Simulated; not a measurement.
Two G0W0 runs on LaRhO3 (Pnma).

The structure is orthorhombic, space group Pnma (No. 62). The conventional cell has a = 5.700 Å, b = 7.897 Å, c = 5.524 Å, α = 90.00°, β = 90.00°, γ = 90.00°. La has 8 O at 2.37 to 2.75 Å nearest. Rh has 6 O at 2.04 to 2.07 Å nearest. Nearest to O lie 2 Rh at 2.05 to 2.07 Å and 3 La at 2.40 to 2.75 Å. Nearest to O lie 2 Rh at 2.04 Å and 2 La at 2.37 to 2.48 Å. Farther neighbours and most contacts between anions are not listed.

```cif
data_structure
_symmetry_space_group_name_H-M 'P 1'
_symmetry_Int_Tables_number 1
_cell_length_a 5.7005
_cell_length_b 7.8968
_cell_length_c 5.5242
_cell_angle_alpha 90.000
_cell_angle_beta 90.000
_cell_angle_gamma 90.000
_cell_volume 248.68
loop_
_atom_site_label
_atom_site_type_symbol
_atom_site_fract_x
_atom_site_fract_y
_atom_site_fract_z
_atom_site_occupancy
La1 La 0.44296 0.25000 0.51397 1
La2 La 0.05704 0.75000 0.01397 1
La3 La 0.94296 0.25000 0.98603 1
La4 La 0.55704 0.75000 0.48603 1
Rh5 Rh 0.00000 0.00000 0.50000 1
Rh6 Rh 0.50000 0.00000 0.00000 1
Rh7 Rh 0.50000 0.50000 0.00000 1
Rh8 Rh 0.00000 0.50000 0.50000 1
O9 O 0.20220 0.04750 0.80300 1
O10 O 0.29780 0.95250 0.30300 1
O11 O 0.70220 0.45250 0.69700 1
O12 O 0.79780 0.54750 0.19700 1
O13 O 0.79780 0.95250 0.19700 1
O14 O 0.70220 0.04750 0.69700 1
O15 O 0.29780 0.54750 0.30300 1
O16 O 0.20220 0.45250 0.80300 1
O17 O 0.02040 0.25000 0.40820 1
O18 O 0.47960 0.75000 0.90820 1
O19 O 0.52040 0.25000 0.09180 1
O20 O 0.97960 0.75000 0.59180 1
```

The cell and positions come from the Crystallography Open Database and are kept as given unless a step says otherwise. Spin-orbit coupling is left out unless a run names it. PAW set soft_2, made with PBE.

The first (start LDA, 2×2×2 mesh, 935 empty bands, screening to 140 eV; 1 × NVIDIA GB200 (shared by 2 runs) with 24 threads of Arm Neoverse V2, shared host) gave, on its mesh: starting gap 0.54 eV, G0W0 gap 1.12 eV, RPA ε∞ (mean) 7.99, 15 s.

The second changes empty bands from 935 to 434 and screening cutoff (eV) from 140.0 to 84. What does it give?

It gave: starting gap 0.54 eV, G0W0 gap 1.10 eV, RPA ε∞ (mean) 8.11, 7.1 s. The G0W0 gap moves by −0.02 eV, +0.00 eV from the start and −0.02 eV from the correction. Σc changes by +0.26 eV at the valence top and +0.24 eV at the conduction bottom, and Σx − Vxc between them by +0.00 eV.

Limits: not at the basis limit; f levels unsure; no spin polarisation; d states lean on the start; no spin-orbit coupling; coarse k mesh.

[Paths, hosts, dates, memory and timing lines, banners, echoed tables and standing remarks are left out of the program output.]

[Logs are printed without paths, hosts, clocks, repeated set-up lines and the standing remarks that a program may print on its own settings, such as how far it seeks lower states.]

[Runs of the session that timed out or met a known fault of the program may be left out.]

[Cells called generated may have been cut or substituted from an entry of the Crystallography Open Database or the Materials Project.]

[Hosts, paths, dates, database ids (printed as entryN), source tags and the programs' standing remarks are cut or masked in the printed files.]
